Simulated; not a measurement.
# BN: band edges against volume

How do the gap and the masses of BN follow its volume? The cell was relaxed beforehand at this level; its volume lies 1.6 % over that of the starting entry.

Main program and level: unnamed code; DFT r2SCAN, scalar-relativistic, plane waves, PAW; PAW set soft_1.

### Step 1. The structure

It takes space group R3m (No. 160, trigonal). Conventional cell: a = 2.500 Å, b = 2.500 Å, c = 10.296 Å, α = 90.00°, β = 90.00°, γ = 120.00°. Nearest to B lie 3 N at 1.44 Å. Nearest to N lie 3 B at 1.44 Å. Farther neighbours and most contacts between anions are not listed.

### Step 2. Tight relaxation

The runs that follow take small differences, which need a base closer to rest than an ordinary relaxation gives.

input.yaml

```yaml
crystal:
  lattice:
    - [1.2499177033, 0.7216401529, 3.4321115524]
    - [-1.2499177033, 0.7216401529, 3.4321115524]
    - [0.0, -1.4432808145, 3.4321114454]
  atoms:
    - { symbol: B, position: [0.0003790228, 0.0003790228, 0.0003790228] }
    - { symbol: "N", position: [0.6671879772, 0.6671879772, 0.6671879772] }
kpoints:
  mp_grid: { grid: [9, 9, 9] }
hamiltonian:
  xc: r2scan
  pseudopotentials: { kind: paw, paw: { folder: soft_1 } }
scf:
  occupations: { method: fixed }
output:
  forces: true
  stress: true
  eigenvalues: true
basis:
  ecutwfc: 600.0
relax:
  adjacent_minimum: "off"
  f_tol: 0.001
  max_steps: 60
  cell: { stress_tol: 0.01 }
```

The run is started by

```bash
$ dft run input.yaml --threads 4 --pin off --max-ram 9216MiB --backend cpu --events-out ev --progress --plain --runs-dir out
```

Numbers of over 12 decimals in the logs are rounded to 6 here.

Output:

```text
[...]
F+E_penalty+E_count = -544.13268948 eV   max|allowed force component| = 6.405e-6 eV/Å   (the final SCF, on the basis selected at the relaxed cell)
  cell:  # Å, volume = 18.5744 Å³
    - [1.249918, 0.721640, 3.432112]
    - [-1.249918, 0.721640, 3.432112]
    - [0.0, -1.443281, 3.432111]
  atoms:
    - { symbol: B, position: [0.000379023, 0.000379023, 0.000379023] }
    - { symbol: N, position: [0.667188, 0.667188, 0.6671879772] }
[key lines of the parts left out:]
SCF converged after 4 iterations
Free energy (F): -544.132689 eV
Fermi energy:    4.134908 eV
P = ⅓ Tr σ = -0.0046 GPa (-0.046 kbar)
```

It took 3.3 s on 4 threads of Arm Neoverse V1, shared host; peak memory 0.42 GiB.

Little changed from the start: no atom moved by 0.005 Å and no cell edge by 0.1 %.

Numbers from this step:

* free energy: -544.1327 eV
* pressure: -0.004648 GPa
* energy per atom: -272.0663 eV
* volume per atom: 9.287 Å³/atom
* VBM k: 0, 0.3333, -0.3333
* CBM k: 0, 0.4444, -0.4444
* gap on the ground-state mesh: 4.945 eV
* direct gap on the ground-state mesh: 5.336 eV

### Step 3. Cell, V/V0 = 1

Only what the input leaves free is relaxed, among it some of the cell's degrees of freedom.

The unstrained member of the series.

Edit input.yaml of step 2 so:

```diff
@@ -14,3 +14,3 @@
 scf:
-  occupations: { method: fixed }
+  occupations: { method: gaussian, width: 0.02 }
 output:
@@ -25,2 +25,2 @@
   max_steps: 60
-  cell: { stress_tol: 0.01 }
+  cell: { stress_tol: 0.02, fix: [volume] }
```

Output:

```text
[...]
Crystal: 2 atoms, lattice volume = 18.574 Å³
Basis set: ecut = 600 eV, 613 PW (Γ), FFT grids on a1−a3, a2−a3, a3, exchange–correlation on 80×80×120 points (64 copies of the dense FFT grid, shifted against one another)
Bands: 8, of which v1, the nominal top of the filled ones, is band 4 counted from 1 (3 counted from 0)
Symmetry: 6 space group operations
[...]
--- Band table (eV; the first three rows and the last of 85) ---
[...]
--- Relaxed structure (1 steps of the walk, 1 accepted, 1 SCFs on fresh bases) ---
[...]
cell:  # Å, volume = 18.5744 Å³
    - [1.249918, 0.721640, 3.432112]
    - [-1.249918, 0.721640, 3.432112]
    - [0.0, -1.443281, 3.432111]
  atoms:
    - { symbol: B, position: [0.000379023, 0.000379023, 0.000379023] }
    - { symbol: N, position: [0.667188, 0.667188, 0.6671879772] }
[key lines of the parts left out:]
SCF converged after 4 iterations
Free energy (F): -544.132689 eV
Fermi energy:    6.607438 eV
P = ⅓ Tr σ = -0.0046 GPa (-0.046 kbar)
```

Run time: 3.5 s. Hardware: 4 threads; peak memory 0.43 GiB; 13 s of CPU time.

Little changed from the start: no atom moved by 0.005 Å and no cell edge by 0.1 %.

The pressure is 0.00 GPa.

### Step 4. Band edges, V/V0 = 1

Central differences along 13 directions give the curvature at each extremum. Two step lengths are used, which the caption names.

input.yaml, the sections that differ from step 3:

```yaml
scf:
  occupations: { method: gaussian, width: 0.01 }
  n_extra_bands: 8
output:
  eigenvalues: true
  eigenstates:
    kpoints:
      - [0.0, -0.5, -0.5]
      - [0.001591445, -0.501591445, -0.5]
      - [0.000918821, -0.499081179, -0.501837642]
      - [0.0043699, -0.4956301, -0.4956301]
      - [0.001775026, -0.500475617, -0.501299409]
      - [0.000475617, -0.501775026, -0.498700591]
      - [0.004215307, -0.498035335, -0.496910014]
      - [-0.001964665, -0.504215307, -0.503089986]
      [... 151 more points cut here ...]
checkpoint:
  read: start.run
  write: ck
  compress: false
  write_wavefunctions: false
  write_every: 100000
# crystal, kpoints, hamiltonian, basis: as in step 3
# relax: removed
```

Output:

```text
[...]
Crystal: 2 atoms, lattice volume = 18.574 Å³
Basis set: ecut = 600 eV, 613 PW (Γ), FFT grids on a1−a3, a2−a3, a3, exchange–correlation on 80×80×120 points (64 copies of the dense FFT grid, shifted against one another)
Bands: 12, of which v1, the nominal top of the filled ones, is band 4 counted from 1 (3 counted from 0)
Symmetry: 6 space group operations
[...]
k-points: 85 of 729 (time reversal used)
[...]
Fermi energy:    6.607438 eV
[...]
--- Band table (eV; the first three rows and the last of 85) ---
  k-point 0: bands = [-14.6440, -0.2797, 2.8256, 2.8256, 9.5514, 16.6549, 16.6549, 18.4840, ... 4 higher]
  k-point 1: bands = [-14.3905, 0.0028, 1.8017, 2.3692, 10.0524, 16.5375, 17.5797, 17.7423, ... 4 higher]
  k-point 2: bands = [-13.6589, -0.5192, 0.8319, 1.3951, 11.3070, 15.3593, 16.3419, 20.5368, ... 4 higher]
  k-point 84: bands = [-14.1783, -1.7663, 1.8032, 2.3512, 14.6305, 16.2751, 17.6777, 17.9368, ... 4 higher]
[key lines of the parts left out:]
SCF converged after 2 iterations
Free energy (F): -544.132689 eV
```

Elapsed: 2.8 s, on 4 threads; peak memory 0.39 GiB; 11 s of CPU time.

Principal masses from central differences at 0.008 and 0.03 1/Å; none where several bands meet, where no mass tensor could be fitted or where the gap at the point is too small for a parabola. Band extrema:

| band | point | k1 | k2 | k3 | valleys in the zone | degeneracy | E - E_VBM (eV) | direct gap there (eV) | m1 (m_e) | m2 (m_e) | m3 (m_e) | DOS mass of one valley (m_e) | conductivity mass (m_e) | non-parabolicity (1/eV) |
| --- | --- | --- | --- | --- | --- | --- | --- | --- | --- | --- | --- | --- | --- | --- |
| conduction | F | 0 | -0.5 | -0.5 | 3 | 1 | 4.789 | 6.006 | 0.23 | 0.98 | 2.55 | 0.832 | 0.522 | - |
| conduction | Γ | 0 | 0 | 0 | 1 | 1 | 5.367 | 6.726 | 0.282 | 0.83 | 0.83 | 0.579 | 0.504 | - |
| valence | (0,0.31,-0.31) | 0 | 0.3145 | -0.3145 | 6 | 1 | 0 | 5.393 | 0.633 | 0.635 | 31.6 | 2.33 | 0.941 | - |

The gap is 4.789 eV.

### Step 5. Cell, V/V0 = 0.98

The volume is imposed; shape and ions relax where symmetry leaves them free.

The cell differs from the one that the last finished run ended in (a 3.723 → 3.698 Å, b 3.723 → 3.698 Å, c 3.723 → 3.698 Å).

input.yaml, the sections that differ from step 4:

```yaml
crystal:
  lattice:
    - [1.2415287411, 0.7167967844, 3.4090765526]
    - [-1.2415287411, 0.7167967844, 3.4090765526]
    - [0.0, -1.4335940742, 3.4090764464]
  atoms:
    - { symbol: B, position: [0.0003790228, 0.0003790228, 0.0003790228] }
    - { symbol: "N", position: [0.6671879772, 0.6671879772, 0.6671879772] }
scf:
  occupations: { method: gaussian, width: 0.02 }
output:
  forces: true
  stress: true
  eigenvalues: true
relax:
  adjacent_minimum: "off"
  f_tol: 0.001
  max_steps: 60
  cell: { stress_tol: 0.02, fix: [volume] }
# kpoints, hamiltonian, basis: as in step 4
# checkpoint: removed
```

Output:

```text
[...]
Crystal: 2 atoms, lattice volume = 18.203 Å³
Basis set: ecut = 600 eV, 607 PW (Γ), FFT grids on a1−a3, a2−a3, a3, exchange–correlation on 80×80×120 points (64 copies of the dense FFT grid, shifted against one another)
Bands: 8, of which v1, the nominal top of the filled ones, is band 4 counted from 1 (3 counted from 0)
Symmetry: 6 space group operations
[...]
--- Band table (eV; the first three rows and the last of 85) ---
[...]
--- Relaxed structure (4 steps of the walk, 4 accepted, 1 SCFs on fresh bases) ---
[...]
cell:  # Å, volume = 18.2029 Å³
    - [1.249360, 0.721318, 3.366470]
    - [-1.249360, 0.721318, 3.366470]
    - [-6.65151022203874e-19, -1.442637, 3.366470]
  atoms:
    - { symbol: B, position: [0.000359857, 0.000359857, 0.000359857] }
    - { symbol: N, position: [0.667207, 0.667207, 0.667207] }
[key lines of the parts left out:]
SCF converged after 5 iterations
Free energy (F): -544.132179 eV
Fermi energy:    6.794734 eV
P = ⅓ Tr σ = 0.4696 GPa (4.696 kbar)
```

It took 7.3 s on 4 threads; peak memory 0.43 GiB; 27 s of CPU time.

Step by step:

| step | energy less that of the first step (eV) | largest force component (eV/Å) | pressure (GPa) | volume (Å³) |
| --- | --- | --- | --- | --- |
| 1 | 0.0000 | 0.0009 | 5.06 | 18.20 |
| 2 | -0.0045 | 0.0036 | 2.15 | 18.20 |
| 3 | -0.0052 | 0.0013 | 0.48 | 18.20 |
| 4 | -0.0052 | 0.0004 | 0.47 | 18.20 |
| 5* | -0.0053 | 0.0004 | 0.47 | 18.20 |

Relaxation steps marked * repeat the geometry before them on a plane-wave basis chosen anew for their cell, so energy and pressure can jump there.

Forces are held to the 6 operations that the run works with; a distortion that breaks them can't arise in this run.

| conventional cell, symmetrised | before | after | change |
| --- | --- | --- | --- |
| a (Å) | 2.483 | 2.499 | +0.6 % |
| b (Å) | 2.483 | 2.499 | +0.6 % |
| c (Å) | 10.227 | 10.099 | -1.2 % |
| volume (Å³/atom) | 9.10 | 9.10 | -0.0 % |

Final coordinates:

```xyz
2
Lattice="1.2494 0.7213 3.3665 -1.2494 0.7213 3.3665 0.0000 -1.4426 3.3665" Properties=species:S:1:pos:R:3 pbc="T T T"
B     0.0000    0.0000    0.0036
N     0.0000    0.0000    6.7384
```

The pressure is 0.47 GPa.

### Step 6. Band edges, V/V0 = 0.98

input.yaml

```yaml
crystal:
  lattice:
    - [1.249360462, 0.7213184328, 3.3664703482]
    - [-1.249360462, 0.7213184328, 3.3664703482]
    - [0.0, -1.4426373645, 3.3664702413]
  atoms:
    - { symbol: B, position: [0.0003598574, 0.0003598574, 0.0003598574] }
    - { symbol: "N", position: [0.6672071426, 0.6672071426, 0.6672071426] }
kpoints:
  mp_grid: { grid: [9, 9, 9] }
hamiltonian:
  xc: r2scan
  pseudopotentials: { kind: paw, paw: { folder: soft_1 } }
scf:
  occupations: { method: gaussian, width: 0.01 }
  n_extra_bands: 8
output:
  eigenvalues: true
  eigenstates:
    kpoints:
      - [0.0, 0.5, 0.5]
      - [0.001590735, 0.498409265, 0.5]
      - [0.000918411, 0.500918411, 0.498163177]
      - [0.004286323, 0.504286323, 0.504286323]
      - [0.001774234, 0.499524595, 0.49870117]
      - [0.000475405, 0.498225766, 0.50129883]
      - [0.004155708, 0.501906069, 0.503030888]
      - [-0.001906069, 0.495844292, 0.496969112]
      [... 151 more points cut here ...]
basis:
  ecutwfc: 600.0
checkpoint:
  read: start.run
  write: ck
  compress: false
  write_wavefunctions: false
  write_every: 100000
```

Output:

```text
[...]
Crystal: 2 atoms, lattice volume = 18.203 Å³
Basis set: ecut = 600 eV, 595 PW (Γ), FFT grids on a1−a3, a2−a3, a3, exchange–correlation on 80×80×120 points (64 copies of the dense FFT grid, shifted against one another)
Bands: 12, of which v1, the nominal top of the filled ones, is band 4 counted from 1 (3 counted from 0)
Symmetry: 6 space group operations
[...]
k-points: 85 of 729 (time reversal used)
[...]
Fermi energy:    6.794734 eV
[...]
--- Band table (eV; the first three rows and the last of 85) ---
  k-point 0: bands = [-14.4616, 0.0249, 3.0384, 3.0384, 9.8854, 16.8792, 16.8792, 18.7505, ... 4 higher]
  k-point 1: bands = [-14.2070, 0.3022, 2.0130, 2.5819, 10.3914, 16.7653, 17.8357, 17.9676, ... 4 higher]
  k-point 2: bands = [-13.4720, -0.3129, 1.1179, 1.6075, 11.6448, 15.6000, 16.5950, 20.7654, ... 4 higher]
  k-point 84: bands = [-13.9600, -1.6412, 2.0118, 2.5600, 15.0595, 16.5055, 17.8924, 18.2928, ... 4 higher]
[key lines of the parts left out:]
SCF converged after 2 iterations
Free energy (F): -544.132179 eV
```

Elapsed: 2.7 s, on 4 threads; peak memory 0.39 GiB; 10 s of CPU time.

Principal masses from central differences at 0.008 and 0.03 1/Å; none where several bands meet, where no mass tensor could be fitted or where the gap at the point is too small for a parabola. Band extrema:

| band | point | k1 | k2 | k3 | valleys in the zone | degeneracy | E - E_VBM (eV) | direct gap there (eV) | m1 (m_e) | m2 (m_e) | m3 (m_e) | DOS mass of one valley (m_e) | conductivity mass (m_e) | non-parabolicity (1/eV) |
| --- | --- | --- | --- | --- | --- | --- | --- | --- | --- | --- | --- | --- | --- | --- |
| conduction | F | 0 | 0.5 | 0.5 | 3 | 1 | 4.744 | 5.999 | 0.227 | 0.94 | 2.47 | 0.808 | 0.511 | - |
| conduction | Γ | 0 | 0 | 0 | 1 | 1 | 5.487 | 6.847 | 0.278 | 0.827 | 0.827 | 0.575 | 0.499 | - |
| valence | (0,-0.31,0.31) | 0 | -0.3122 | 0.3122 | 6 | 1 | 0 | 5.409 | 0.631 | 0.631 | 20.7 | 2.02 | 0.932 | - |

The gap is 4.744 eV, -46 meV against the first member of the series.

### Step 7. Cell, V/V0 = 1.02

The cell differs from the one that the last finished run ended in (a 3.663 → 3.748 Å, b 3.663 → 3.748 Å, c 3.663 → 3.748 Å, α 39.9 → 39.2°, β 39.9 → 39.2°, γ 39.9 → 39.2°).

input.yaml, the sections that differ from step 6:

```yaml
crystal:
  lattice:
    - [1.2581955452, 0.726419366, 3.4548414304]
    - [-1.2581955452, 0.726419366, 3.4548414304]
    - [0.0, -1.4528392442, 3.4548413227]
  atoms:
    - { symbol: B, position: [0.0003790228, 0.0003790228, 0.0003790228] }
    - { symbol: "N", position: [0.6671879772, 0.6671879772, 0.6671879772] }
scf:
  occupations: { method: gaussian, width: 0.02 }
output:
  forces: true
  stress: true
  eigenvalues: true
relax:
  adjacent_minimum: "off"
  f_tol: 0.001
  max_steps: 60
  cell: { stress_tol: 0.02, fix: [volume] }
# kpoints, hamiltonian, basis: as in step 6
# checkpoint: removed
```

Output:

```text
[...]
Crystal: 2 atoms, lattice volume = 18.946 Å³
Basis set: ecut = 600 eV, 619 PW (Γ), FFT grids on a1−a3, a2−a3, a3, exchange–correlation on 96×96×120 points (64 copies of the dense FFT grid, shifted against one another)
Bands: 8, of which v1, the nominal top of the filled ones, is band 4 counted from 1 (3 counted from 0)
Symmetry: 6 space group operations
[...]
--- Band table (eV; the first three rows and the last of 85) ---
[...]
--- Relaxed structure (4 steps of the walk, 4 accepted, 1 SCFs on fresh bases) ---
[...]
cell:  # Å, volume = 18.9459 Å³
    - [1.250341, 0.721884, 3.498384]
    - [-1.250341, 0.721884, 3.498384]
    - [0, -1.443770, 3.498384]
  atoms:
    - { symbol: B, position: [0.000392508, 0.000392508, 0.000392508] }
    - { symbol: N, position: [0.667174, 0.667174, 0.667174] }
[key lines of the parts left out:]
SCF converged after 5 iterations
Free energy (F): -544.132269 eV
Fermi energy:    6.427477 eV
P = ⅓ Tr σ = -0.3546 GPa (-3.546 kbar)
```

Run time: 7.8 s. Hardware: 4 threads; peak memory 0.45 GiB; 29 s of CPU time.

Step by step:

| step | energy less that of the first step (eV) | largest force component (eV/Å) | pressure (GPa) | volume (Å³) |
| --- | --- | --- | --- | --- |
| 1 | 0.0000 | 0.0009 | -4.62 | 18.95 |
| 2 | -0.0043 | 0.0031 | -1.99 | 18.95 |
| 3 | -0.0050 | 0.0021 | -0.36 | 18.95 |
| 4 | -0.0050 | 0.0008 | -0.35 | 18.95 |
| 5* | -0.0050 | 0.0008 | -0.35 | 18.95 |

Relaxation steps marked * repeat the geometry before them on a plane-wave basis chosen anew for their cell, so energy and pressure can jump there.

Forces are held to the 6 operations that the run works with; a distortion that breaks them can't arise in this run.

| conventional cell, symmetrised | before | after | change |
| --- | --- | --- | --- |
| a (Å) | 2.516 | 2.501 | -0.6 % |
| b (Å) | 2.516 | 2.501 | -0.6 % |
| c (Å) | 10.365 | 10.495 | +1.3 % |
| volume (Å³/atom) | 9.47 | 9.47 | -0.0 % |

Final coordinates:

```xyz
2
Lattice="1.2503 0.7219 3.4984 -1.2503 0.7219 3.4984 0.0000 -1.4438 3.4984" Properties=species:S:1:pos:R:3 pbc="T T T"
B     0.0000    0.0000    0.0041
N     0.0000    0.0000    7.0021
```

The pressure is -0.35 GPa.

### Step 8. Band edges, V/V0 = 1.02

input.yaml

```yaml
crystal:
  lattice:
    - [1.2503409202, 0.721884494, 3.4983843051]
    - [-1.2503409202, 0.721884494, 3.4983843051]
    - [0.0, -1.4437695066, 3.4983841981]
  atoms:
    - { symbol: B, position: [0.0003925076, 0.0003925076, 0.0003925076] }
    - { symbol: "N", position: [0.6671744924, 0.6671744924, 0.6671744924] }
kpoints:
  mp_grid: { grid: [9, 9, 9] }
hamiltonian:
  xc: r2scan
  pseudopotentials: { kind: paw, paw: { folder: soft_1 } }
scf:
  occupations: { method: gaussian, width: 0.01 }
  n_extra_bands: 8
output:
  eigenvalues: true
  eigenstates:
    kpoints:
      - [0.0, 0.5, 0.5]
      - [0.001591984, 0.498408016, 0.5]
      - [0.000919132, 0.500919132, 0.498161736]
      - [0.004454281, 0.504454281, 0.504454281]
      - [0.001775627, 0.499524222, 0.498700151]
      - [0.000475778, 0.498224373, 0.501299849]
      - [0.004275355, 0.50202395, 0.503149652]
      - [-0.00202395, 0.495724645, 0.496850348]
      [... 151 more points cut here ...]
basis:
  ecutwfc: 600.0
checkpoint:
  read: start.run
  write: ck
  compress: false
  write_wavefunctions: false
  write_every: 100000
```

Output:

```text
[...]
Crystal: 2 atoms, lattice volume = 18.946 Å³
Basis set: ecut = 600 eV, 625 PW (Γ), FFT grids on a1−a3, a2−a3, a3, exchange–correlation on 80×80×128 points (64 copies of the dense FFT grid, shifted against one another)
Bands: 12, of which v1, the nominal top of the filled ones, is band 4 counted from 1 (3 counted from 0)
Symmetry: 6 space group operations
[...]
k-points: 85 of 729 (time reversal used)
[...]
Fermi energy:    6.427476 eV
[...]
--- Band table (eV; the first three rows and the last of 85) ---
  k-point 0: bands = [-14.8227, -0.5692, 2.6217, 2.6217, 9.2371, 16.4418, 16.4418, 18.2261, ... 4 higher]
  k-point 1: bands = [-14.5702, -0.2819, 1.5991, 2.1653, 9.7333, 16.3207, 17.3330, 17.5284, ... 4 higher]
  k-point 2: bands = [-13.8414, -0.7177, 0.5596, 1.1913, 10.9883, 15.1281, 16.1027, 20.3205, ... 4 higher]
  k-point 84: bands = [-14.3882, -1.8900, 1.6026, 2.1505, 14.2096, 16.0509, 17.4731, 17.5868, ... 4 higher]
[key lines of the parts left out:]
SCF converged after 2 iterations
Free energy (F): -544.132269 eV
```

Elapsed: 2.8 s, on 4 threads; peak memory 0.39 GiB.

Principal masses from central differences at 0.008 and 0.03 1/Å; none where several bands meet, where no mass tensor could be fitted or where the gap at the point is too small for a parabola. Band extrema:

| band | point | k1 | k2 | k3 | valleys in the zone | degeneracy | E - E_VBM (eV) | direct gap there (eV) | m1 (m_e) | m2 (m_e) | m3 (m_e) | DOS mass of one valley (m_e) | conductivity mass (m_e) | non-parabolicity (1/eV) |
| --- | --- | --- | --- | --- | --- | --- | --- | --- | --- | --- | --- | --- | --- | --- |
| conduction | F | 0 | 0.5 | 0.5 | 3 | 1 | 4.833 | 6.015 | 0.233 | 1.02 | 2.64 | 0.858 | 0.532 | - |
| conduction | Γ | 0 | 0 | 0 | 1 | 1 | 5.258 | 6.615 | 0.291 | 0.836 | 0.836 | 0.588 | 0.515 | - |
| valence | (0,-0.32,0.32) | 0 | -0.3163 | 0.3163 | 6 | 1 | 0 | 5.383 | 0.635 | 0.636 | 37.9 | 2.48 | 0.945 | - |

The gap is 4.833 eV, +44 meV against the first member of the series.

[end of part 1 of 3]

[Launcher and loader lines and one remark on files are left out of these logs.]

[Logs are printed without paths, hosts, clocks, repeated set-up lines and the standing remarks that a program may print on its own settings, such as how far it seeks lower states.]

[Hosts, paths, dates, database ids (printed as entryN), source tags and the programs' standing remarks are cut or masked in the printed files.]
